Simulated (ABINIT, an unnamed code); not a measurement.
# Excitons of Diamond (Fd-3m, 2 atoms a cell) on ever denser meshes, part 2 of 3

Wanted: excitons and ε₂ of Diamond (Fd-3m, 2 atoms a cell), with cost.

ABINIT 10.8.3.22 (patched build) and the unnamed code; LDA and many-body steps on it, plane waves. Known limits of the many-body steps: not at the basis limit; coarse k mesh; bindings not settled in the k mesh.

So far. Step 5 (Excitons): The lowest state lies at 6.264 eV, 0.523 eV under the direct gap. Step 6 (Triplet (no exchange term)): The lowest triplet lies at 6.249 eV; without spin-orbit coupling triplets are dark, so no spectrum is read.

### 7. Beyond Tamm-Dancoff

Level of this step: Bethe-Salpeter equation on LDA with a scissors shift, plane waves, norm-conserving pseudopotentials (ABINIT).

run.abi

```
acell 3*1.0 Angstrom
rprim 
  -0.000000000000 1.783370000000 1.783370000000
  1.783370000000 -0.000000000000 1.783370000000
  1.783370000000 1.783370000000 0.000000000000
ntypat 1
znucl 6
natom 2
typat 1 1
xred 
  -0.000000000000 0.000000000000 0.000000000000
  0.250000000000 0.250000000000 0.250000000000
pp_dirpath "pseudos"
pseudos "C.upf"
ecut 37
ngkpt 6 6 6
nshiftk 1
shiftk 0 0 0
kptopt 1
chksymbreak 0
istwfk *1
occopt 1
irdwfk 1
optdriver 99
bs_calctype 1
mbpt_sciss 1.226 eV
bs_loband 3
nband 6
bs_exchange_term 1
bs_coulomb_term 11
bs_coupling 1
bs_algorithm 1
bs_freq_mesh 0 11 0.1 eV
zcut 0.15 eV
ecuteps 4
ecutwfn 18.5
inclvkb 2
irdscr 1
indata_prefix "in"
outdata_prefix "out"
tmpdata_prefix "tmp"
```

Started as:

```sh
$ abinit run.abi > log
```

Numbers of over 12 decimals in the logs are rounded to 6 here.

The program printed:

```text
.Version 10.8.3.22 of ABINIT. v10.8.2 released Aug 2026.

 Symmetries : space group Fd -3 m (#227); Bravais cF (face-center cubic)
[... echo of the input left out ...]
== DATASET  1 ==================================================================
-   mpi_nproc: 1, omp_nthreads: -1 (-1 if OMP is not activated)

--- !DatasetInfo
iteration_state: {dtset: 1, }
dimensions: {natom: 2, nkpt: 16, mband: 6, nsppol: 1, nspinor: 1, nspden: 1, mpw: 302, }
cutoff_energies: {ecut:  18.5, pawecutdg:  -1.0, }
electrons: {nelect:   8.00000000E+00, charge:   0.00000000E+00, occopt:   1.00000000E+00, tsmear:   1.00000000E-02, }

 Exciton: Calculation of dielectric properties by solving the Bethe-Salpeter equation
 in frequency domain and reciprocal space on a transitions basis set.
 Based on a program developed by L. Reining, V. Olevano, F. Sottile,
 S. Albrecht, and G. Onida. Incorporated in ABINIT by M. Giantomassi.

.Using double precision arithmetic ; gwpc =  8

[... cell and pseudopotentials left out ...]
--------------------------------------------------------------------------------

 ==== K-mesh for the wavefunctions ====
 Number of points in the irreducible wedge :    16
[... list of points left out ...]
 Together with 48 symmetry operations and time-reversal symmetry
 yields   216 points in the full Brillouin Zone.

 ==== Q-mesh for the screening function ====
 Number of points in the irreducible wedge :    16
[... list of points left out ...]
 Together with 48 symmetry operations and time-reversal symmetry
 yields   216 points in the full Brillouin Zone.

 vcoul_init : cutoff-mode = AUXILIARY_FUNCTION
 q-points for optical limit:   1
     1)      0.000010    0.000020    0.000030
 setmesh: FFT mesh size selected  =    20x   20x   20
[...]
q = (  0.000000  0.619341  0.000000) [r.l.u.]
 q = (  0.000000  0.000000  0.619341) [r.l.u.]
 q = ( -0.000000  0.536365  0.536365) [r.l.u.]
 q = (  0.536365  0.000000  0.536365) [r.l.u.]
 q = (  0.536365  0.536365  0.000000) [r.l.u.]
 Number of electrons calculated from density =    7.9965; Expected =    8.0000
 average of density, n =  0.104459
 r_s =    1.3172
 omega_plasma =   31.1766 [eV]

. Writing resonant excitonic Hamiltonian on file out_BSR; file size=   0.01 [Gb].
. Writing coupling excitonic Hamiltonian on file out_BSC; file size=   0.01 [Gb].
. Direct diagonalization of the full excitonic Hamiltonian, Matrix size= 1728
. Using LAPACK sequential version to solve FHv = ev with H positive definite.
 First excitonic eigenvalue:    6.27 [eV].
 Last  excitonic eigenvalue:   22.97 [eV].

 GW  direct gap       6.79  0.00 [eV]
 EXC direct gap       6.27  0.00 [eV]
 EXC binding energy   0.52  0.00 [eV]

 Excitonic eigenvalues up to the GW energy gap [eV]
865 (  6.27  0.00)
866 (  6.27  0.00)
867 (  6.28  0.00)
868 (  6.29  0.00)

 Macroscopic dielectric function:
 omega [eV] <KS_RPA_nlf>  <GW_RPA_nlf>  <BSE>
   0.0000   4.7554   0.0000   4.3572   0.0000   4.7097   0.0000
   0.1000   4.7557   0.0011   4.3575   0.0008   4.7101   0.0011
   0.2000   4.7569   0.0023   4.3583   0.0016   4.7112   0.0022
[...]
0.8000   4.7796   0.0092   4.3739   0.0063   4.7329   0.0088
   0.9000   4.7861   0.0104   4.3784   0.0071   4.7392   0.0099

 Writing KS-RPA macroscopic dielectric function without local fields to file: out_RPA_NLF_MDF
 Writing GW-RPA macroscopic dielectric function without local fields to file: out_GW_NLF_MDF
 Writing EXC Macroscopic dielectric function to file: out_EXC_MDF

== END DATASET(S) ==============================================================
================================================================================

 -outvars: echo values of variables after computation  --------
           etotal      0.0000000000E+00
            nband           6
             nkpt          16
          spgroup         227
 [... the other variables as echoed above ...]

 Calculation completed.
```

Numbers from this step:

```
direct gap of the transition levels              : 6.787 eV
transitions in the window                        : 864
lowest state                                     : 6.27 eV
binding of the lowest state below the direct gap : 0.5169 eV
Coulomb term of one mesh cell                    : 0.5079 eV
```

The binding is 1.0 times the screened Coulomb term of one mesh cell (0.51 eV), so it is not shown settled.

The lowest state lies at 6.270 eV, 0.517 eV under the direct gap.

Mean over the three Cartesian directions of q; broadening 0.15 eV; transition window only. Limits: finite bands, cutoff and mesh; coarse k mesh; exciton not shown settled in the k mesh. The ε₂ by photon energy; read off at these points:

```csv
photon energy (eV),BSE,no electron-hole interaction,"Kohn-Sham, no shift"
0.00,0,0,0
0.30,0.00323,0.00233,0.00337
0.60,0.00653,0.0047,0.0068
0.90,0.00993,0.00707,0.0103
1.20,0.0134,0.00957,0.014
1.50,0.0171,0.0122,0.0179
1.80,0.0211,0.0148,0.0221
2.10,0.0253,0.0177,0.0266
2.40,0.0299,0.0208,0.0317
2.70,0.0351,0.0242,0.0374
2.90,0.0389,0.0266,0.0417
3.20,0.0453,0.0305,0.0491
3.50,0.0527,0.0350,0.0581
3.80,0.0614,0.04,0.0695
4.10,0.0722,0.0459,0.0849
4.40,0.0858,0.0529,0.108
4.70,0.104,0.0614,0.149
5.00,0.131,0.0723,0.246
5.30,0.174,0.0870,0.667
5.60,0.266,0.109,2.22
5.90,0.567,0.147,0.537
6.20,2.61,0.236,0.340
6.30,3.08,0.297,0.335
6.50,1.13,0.594,0.362
6.80,0.525,2.34,0.500
7.10,0.517,0.587,0.934
7.40,0.712,0.347,3.36
7.70,1.33,0.358,4.41
8.00,4.48,0.484,8.03
8.20,9.86,0.685,2.77
8.50,12.1,1.77,1.51
8.80,4.46,4.43,2.47
9.10,2.16,9.24,3.65
9.40,3.13,3.10,7.64
9.70,8.30,1.52,9.64
10.00,12.1,2.25,13.7
10.10,17.2,3.33,9.98
10.30,13.7,3.78,6.62
10.50,19.6,4.65,11.3
10.60,18.1,6.96,13.7
10.90,8.14,8.95,34.1
```

### 8. RPA with local fields (no direct term)

Changes to run.abi since step 7:

```diff
@@ -26,9 +26,9 @@
 mbpt_sciss 1.226 eV
-bs_loband 3
-nband 6
+bs_loband 2
+nband 7
 bs_exchange_term 1
-bs_coulomb_term 11
-bs_coupling 1
-bs_algorithm 1
-bs_freq_mesh 0 11 0.1 eV
+bs_coulomb_term 0
+bs_coupling 0
+bs_algorithm 2
+bs_freq_mesh 0 13 0.1 eV
 zcut 0.15 eV
@@ -38,2 +38,4 @@
 irdscr 1
+bs_haydock_niter 300
+bs_haydock_tol -0.02 0
 indata_prefix "in"
```

Started as:

```sh
$ abinit run.abi > log
```

The program printed:

```text
.Version 10.8.3.22 of ABINIT. v10.8.2 released Aug 2026.

 Symmetries : space group Fd -3 m (#227); Bravais cF (face-center cubic)
[... echo of the input left out ...]
== DATASET  1 ==================================================================
-   mpi_nproc: 1, omp_nthreads: -1 (-1 if OMP is not activated)

--- !DatasetInfo
iteration_state: {dtset: 1, }
dimensions: {natom: 2, nkpt: 16, mband: 7, nsppol: 1, nspinor: 1, nspden: 1, mpw: 302, }
cutoff_energies: {ecut:  18.5, pawecutdg:  -1.0, }
[...]
0.1000   5.8095   0.0015   5.2913   0.0010   5.2209   0.0010
   0.2000   5.8110   0.0031   5.2923   0.0021   5.2219   0.0020
[...]
0.8000   5.8421   0.0126   5.3132   0.0084   5.2420   0.0081
   0.9000   5.8510   0.0142   5.3192   0.0095   5.2478   0.0091

== END DATASET(S) ==============================================================
================================================================================

 -outvars: echo values of variables after computation  --------
           etotal      0.0000000000E+00
            nband           7
             nkpt          16
          spgroup         227
 [... the other variables as echoed above ...]

 Calculation completed.
```

Numbers from this step:

* direct gap of the transition levels: 6.787 eV
* transitions in the window: 1944

The ε₂ has structure finer than the step of the table below, so its rows give means over 0.25 eV, whole bins alone (the curve runs from 0 to 13 eV). Peaks (eV: height): BSE 9.200: 9.67, 11.100: 14.7, 12.300: 50.2; no electron-hole interaction 9.100: 10.1, 11.100: 16.2, 12.300: 47.2; Kohn-Sham, no shift 7.900: 10.7, 9.900: 15.9, 11.000: 49.3.

Mean over the three Cartesian directions of q; broadening 0.15 eV; transition window only. Limits: finite bands, cutoff and mesh; coarse k mesh. Table of ε₂ by photon energy; means over each step:

```csv
photon energy (eV),BSE,no electron-hole interaction,"Kohn-Sham, no shift"
0.25,0.0025,0.0026,0.00385
0.50,0.00501,0.00523,0.00779
0.75,0.00758,0.00790,0.0118
1.00,0.0102,0.0106,0.0159
1.25,0.0129,0.0134,0.0202
1.50,0.0157,0.0164,0.0248
1.75,0.0186,0.0195,0.0297
2.00,0.0217,0.0227,0.0351
2.25,0.0250,0.0261,0.0410
2.50,0.0286,0.0298,0.0476
2.75,0.0325,0.0339,0.0551
3.00,0.0367,0.0383,0.0638
3.25,0.0414,0.0432,0.0742
3.50,0.0466,0.0487,0.0871
3.75,0.0526,0.0550,0.103
4.00,0.0595,0.0623,0.125
4.25,0.0676,0.0708,0.157
4.50,0.0774,0.0811,0.207
4.75,0.0896,0.0938,0.301
5.00,0.105,0.110,0.530
5.25,0.126,0.133,1.40
5.50,0.157,0.165,4.29
5.75,0.208,0.218,2.75
6.00,0.304,0.319,0.911
6.25,0.541,0.570,0.585
6.50,1.51,1.60,0.571
6.75,4.28,4.47,0.717
7.00,2.36,2.43,1.18
7.25,0.816,0.848,3.02
7.50,0.551,0.580,6.94
7.75,0.545,0.580,7.30
8.00,0.695,0.747,8.20
8.25,1.16,1.25,4.97
8.50,3.10,3.40,5.09
8.75,6.43,7.00,3.38
9.00,6.77,7.57,4.27
9.25,7.60,7.80,5.07
9.50,4.85,5.03,8.56
9.75,4.69,4.89,12.1
10.00,3.11,3.44,13.2
10.25,3.79,4.27,7.88
10.50,4.74,5.39,11.8
10.75,7.78,8.70,21.5
11.00,11.4,12.7,42.4
11.25,11.8,12.7,23.5
11.50,6.99,7.85,8.10
11.75,10.4,12.4,5.19
12.00,19.1,23.4,4.32
12.25,41.3,42.7,4.04
12.50,25.8,21.1,5.36
12.75,8.87,7.47,3.20
```

### 9. Dielectric constant by perturbation theory

This step: unnamed code; DFT, LDA, linear response to an electric field, plane waves, PAW.

ε∞ sets how strongly the crystal screens. Perturbation theory gives it with local fields and without a sum over empty bands.

input.yaml

```yaml
crystal:
  lattice:
    - [0.0, 1.78337, 1.78337]
    - [1.78337, 0.0, 1.78337]
    - [1.78337, 1.78337, 0.0]
  atoms:
    - { symbol: C, position: [0.0, 0.0, 0.0] }
    - { symbol: C, position: [0.25, 0.25, 0.25] }
kpoints:
  mp_grid: { grid: [10, 10, 10] }
hamiltonian:
  xc: lda
scf:
  occupations: { method: fixed }
dielectric: {}
```

Started as:

```sh
$ dft run input.yaml --threads 1 --pin off --max-ram 1382MiB --backend cpu --events-out ev --progress --plain --runs-dir out
```

The program printed:

```text
Engine: dft, aarch64-unknown-linux-gnu
Pseudopotentials: kind: paw
Pseudopotential: C, paw, valence charge 4, recommended cutoff 420 eV (normal), C.paw
Functional definition: SPW92
  exchange = slater_x
  correlation = pw_c
Crystal: 2 atoms, lattice volume = 11.344 Å³
Basis set: ecut = 420 eV, 229 PW (Γ), exchange–correlation on 40×40×40 points (8 copies of the dense FFT grid, shifted against one another)
[...]
site 0:
         0.00000   -0.00000    0.00000
         0.00000    0.00000    0.00000
         0.00000   -0.00000    0.00000
    site 1:
        -0.00000    0.00000   -0.00000
        -0.00000   -0.00000   -0.00000
        -0.00000    0.00000   -0.00000
  Z* charge neutrality: 5.882e-4 e pre-enforcement
  solved inside a basis spanned on kpoints, on 10×10×10 k-points, its susceptibility summed on 14×14×14: ε∞ is read to err by 1.6e-2, Z* by 4.4e-3 e (field_mesh: kpoints solves on kpoints)
[key lines of the parts left out:]
SCF converged after 6 iterations
Free energy (F): -485.971192 eV
Fermi energy:    13.062121 eV
```

It took 13 s on 1 thread; peak memory 0.33 GiB.

The field response gives a mean ε∞ of 5.81, which the model screening below takes as its input.

### 10. Model screening

This step: ABINIT 10.8.3.22 (patched build); Bethe-Salpeter equation on LDA with a scissors shift, plane waves, norm-conserving pseudopotentials.

Changes to run.abi since step 8:

```diff
@@ -29,3 +29,3 @@
 bs_exchange_term 1
-bs_coulomb_term 0
+bs_coulomb_term 21
 bs_coupling 0
@@ -37,3 +37,4 @@
 inclvkb 2
-irdscr 1
+mdf_epsinf 5.81
+irdden 1
 bs_haydock_niter 300
```

Started as:

```sh
$ abinit run.abi > log
```

The program printed:

```text
.Version 10.8.3.22 of ABINIT. v10.8.2 released Aug 2026.

 Symmetries : space group Fd -3 m (#227); Bravais cF (face-center cubic)
[... echo of the input left out ...]
== DATASET  1 ==================================================================
-   mpi_nproc: 1, omp_nthreads: -1 (-1 if OMP is not activated)

--- !DatasetInfo
iteration_state: {dtset: 1, }
dimensions: {natom: 2, nkpt: 16, mband: 7, nsppol: 1, nspinor: 1, nspden: 1, mpw: 302, }
cutoff_energies: {ecut:  18.5, pawecutdg:  -1.0, }
[...]
0.1000   5.8095   0.0015   5.2913   0.0010   5.9797   0.0016
   0.2000   5.8110   0.0031   5.2923   0.0021   5.9813   0.0033
[...]
0.8000   5.8421   0.0126   5.3132   0.0084   6.0143   0.0133
   0.9000   5.8510   0.0142   5.3192   0.0095   6.0237   0.0150

== END DATASET(S) ==============================================================
================================================================================

 -outvars: echo values of variables after computation  --------
           etotal      0.0000000000E+00
            nband           7
             nkpt          16
          spgroup         227
 [... the other variables as echoed above ...]

 Calculation completed.
```

This step gave:

```yaml
direct_gap_of_the_transition_levels: 6.787 eV
transitions_in_the_window: 1944
coulomb_term_of_one_mesh_cell: 0.5223 eV
```

### 11. Empty states on the mesh, 8×8×8 mesh, 18 bands

This step: DFT, LDA, plane waves, norm-conserving pseudopotentials.

run.abi

```
acell 3*1.0 Angstrom
rprim 
  -0.000000000000 1.783370000000 1.783370000000
  1.783370000000 -0.000000000000 1.783370000000
  1.783370000000 1.783370000000 0.000000000000
ntypat 1
znucl 6
natom 2
typat 1 1
xred 
  -0.000000000000 0.000000000000 0.000000000000
  0.250000000000 0.250000000000 0.250000000000
pp_dirpath "pseudos"
pseudos "C.upf"
ecut 37
ngkpt 8 8 8
nshiftk 1
shiftk 0.11 0.21 0.31
kptopt 3
chksymbreak 0
iscf -2
irdden 1
istwfk *1
nband 18
nbdbuf 4
tolwfr 1e-09
nstep 60
prtvol 0
indata_prefix "in"
outdata_prefix "out"
tmpdata_prefix "tmp"
```

Started as:

```sh
$ abinit run.abi > log
```

The program printed:

```text
.Version 10.8.3.22 of ABINIT. v10.8.2 released Aug 2026.

 Symmetries : space group Fd -3 m (#227); Bravais cF (face-center cubic)
[... echo of the input left out ...]
== DATASET  1 ==================================================================
-   mpi_nproc: 1, omp_nthreads: -1 (-1 if OMP is not activated)

--- !DatasetInfo
iteration_state: {dtset: 1, }
dimensions: {natom: 2, nkpt: 512, mband: 18, nsppol: 1, nspinor: 1, nspden: 1, mpw: 869, }
cutoff_energies: {ecut:  37.0, pawecutdg:  -1.0, }
[...]
-0.41461    0.36256    0.36401    0.36760    0.57338    0.57777    0.57879    0.86630
   1.06873    1.31057    1.34361    1.37737    1.39171    1.42538    1.64001    2.08728
   2.08735    2.08940
 prteigrs : prtvol=0 or 1, do not print more k-points.

== END DATASET(S) ==============================================================
================================================================================

 -outvars: echo values of variables after computation  --------
            nband          18
             nkpt         512
          spgroup         227
 [... the other variables as echoed above ...]

 Calculation completed.
```

This step gave:

```yaml
gap: 4.204 eV
k_of_the_valence_top: 0.0138, 0.0263, 0.0388
k_of_the_conduction_bottom: 0.0138, -0.3487, -0.3362
least_direct_gap: 5.600 eV
k_points_computed: 512
lowest_point_of_the_top_converged_band_above_the_valence_top: 28.78 eV
```

On this mesh the gap is 4.204 eV.

### 12. Denser, shifted k mesh (8×8×8)

This step: Bethe-Salpeter equation on LDA with a scissors shift, plane waves, norm-conserving pseudopotentials.

Changes to run.abi since step 11:

```diff
@@ -20,10 +20,23 @@
 chksymbreak 0
-iscf -2
+istwfk *1
+occopt 1
+irdwfk 1
+optdriver 99
+bs_calctype 1
+mbpt_sciss 1.226 eV
+bs_loband 2
+nband 7
+bs_exchange_term 1
+bs_coulomb_term 21
+bs_coupling 0
+bs_algorithm 2
+bs_freq_mesh 0 13 0.1 eV
+zcut 0.15 eV
+ecuteps 3
+ecutwfn 18.5
+inclvkb 2
+mdf_epsinf 5.81
 irdden 1
-istwfk *1
-nband 18
-nbdbuf 4
-tolwfr 1e-09
-nstep 60
-prtvol 0
+bs_haydock_niter 300
+bs_haydock_tol -0.02 0
 indata_prefix "in"
```

Started as:

```sh
$ abinit run.abi > log
```

The program printed:

```text
.Version 10.8.3.22 of ABINIT. v10.8.2 released Aug 2026.

 Symmetries : space group Fd -3 m (#227); Bravais cF (face-center cubic)
[... echo of the input left out ...]
== DATASET  1 ==================================================================
-   mpi_nproc: 1, omp_nthreads: -1 (-1 if OMP is not activated)

--- !DatasetInfo
iteration_state: {dtset: 1, }
dimensions: {natom: 2, nkpt: 512, mband: 7, nsppol: 1, nspinor: 1, nspden: 1, mpw: 301, }
cutoff_energies: {ecut:  18.5, pawecutdg:  -1.0, }
[...]
0.1000   5.5609   0.0014   5.0834   0.0009   5.9164   0.0016
   0.2000   5.5622   0.0027   5.0843   0.0019   5.9180   0.0032
[...]
0.8000   5.5895   0.0110   5.1030   0.0075   5.9499   0.0129
   0.9000   5.5973   0.0124   5.1084   0.0085   5.9591   0.0146

== END DATASET(S) ==============================================================
================================================================================

 -outvars: echo values of variables after computation  --------
           etotal      0.0000000000E+00
            nband           7
             nkpt         512
          spgroup         227
 [... the other variables as echoed above ...]

 Calculation completed.
```

Numbers from this step:

| Property | Result |
| --- | --- |
| direct gap of the transition levels | 6.826 eV |
| transitions in the window | 4608 |
| Coulomb term of one mesh cell | 0.3917 eV |

### 13. Empty states on the mesh, 12×12×12 mesh, 18 bands

This step: DFT, LDA, plane waves, norm-conserving pseudopotentials.

run.abi

```
acell 3*1.0 Angstrom
rprim 
  -0.000000000000 1.783370000000 1.783370000000
  1.783370000000 -0.000000000000 1.783370000000
  1.783370000000 1.783370000000 0.000000000000
ntypat 1
znucl 6
natom 2
typat 1 1
xred 
  -0.000000000000 0.000000000000 0.000000000000
  0.250000000000 0.250000000000 0.250000000000
pp_dirpath "pseudos"
pseudos "C.upf"
ecut 37
ngkpt 12 12 12
nshiftk 1
shiftk 0.11 0.21 0.31
kptopt 3
chksymbreak 0
iscf -2
irdden 1
istwfk *1
nband 18
nbdbuf 4
tolwfr 1e-09
nstep 60
prtvol 0
indata_prefix "in"
outdata_prefix "out"
tmpdata_prefix "tmp"
```

Started as:

```sh
$ abinit run.abi > log
```

The program printed:

```text
.Version 10.8.3.22 of ABINIT. v10.8.2 released Aug 2026.

 Symmetries : space group Fd -3 m (#227); Bravais cF (face-center cubic)
[... echo of the input left out ...]
== DATASET  1 ==================================================================
-   mpi_nproc: 1, omp_nthreads: -1 (-1 if OMP is not activated)

--- !DatasetInfo
iteration_state: {dtset: 1, }
dimensions: {natom: 2, nkpt: 1728, mband: 18, nsppol: 1, nspinor: 1, nspden: 1, mpw: 869, }
cutoff_energies: {ecut:  37.0, pawecutdg:  -1.0, }
[...]
-0.41524    0.36597    0.36664    0.36826    0.57325    0.57523    0.57571    0.86589
   1.06766    1.32896    1.35060    1.37592    1.38460    1.40652    1.63444    2.08928
   2.08931    2.09022
 prteigrs : prtvol=0 or 1, do not print more k-points.

== END DATASET(S) ==============================================================
================================================================================

 -outvars: echo values of variables after computation  --------
            nband          18
             nkpt        1728
          spgroup         227
 [... the other variables as echoed above ...]

 Calculation completed.
```

This step gave:

```
gap                                                           : 4.170 eV
k of the valence top                                          : 0.0092, 0.0175, 0.0258
k of the conduction bottom                                    : 0.0092, 0.3508, 0.3592
least direct gap                                              : 5.578 eV
k points computed                                             : 1728
lowest point of the top converged band, above the valence top : 28.25 eV
```

On this mesh the gap is 4.170 eV.

(Continued in part 3 of 3.)

[Paths, hosts, dates, memory and timing lines, banners, echoed tables and standing remarks are left out of the program output.]

[Logs are printed without paths, hosts, clocks, repeated set-up lines and the standing remarks that a program may print on its own settings, such as how far it seeks lower states.]

[Runs of the session that timed out or met a known fault of the program may be left out.]

[Hosts, paths, dates, database ids (printed as entryN), source tags and the programs' standing remarks are cut or masked in the printed files.]

[G0W0 gaps are taken among the corrected bands and points alone; a level outside them can change the order at an edge.]

[Where the unnamed code stands beside ABINIT at settings called matched, ABINIT's density can come from a denser mesh and the files from another edition; pairs whose starting gaps differed by over 0.03 eV were left out, so agreement reads better than it is.]
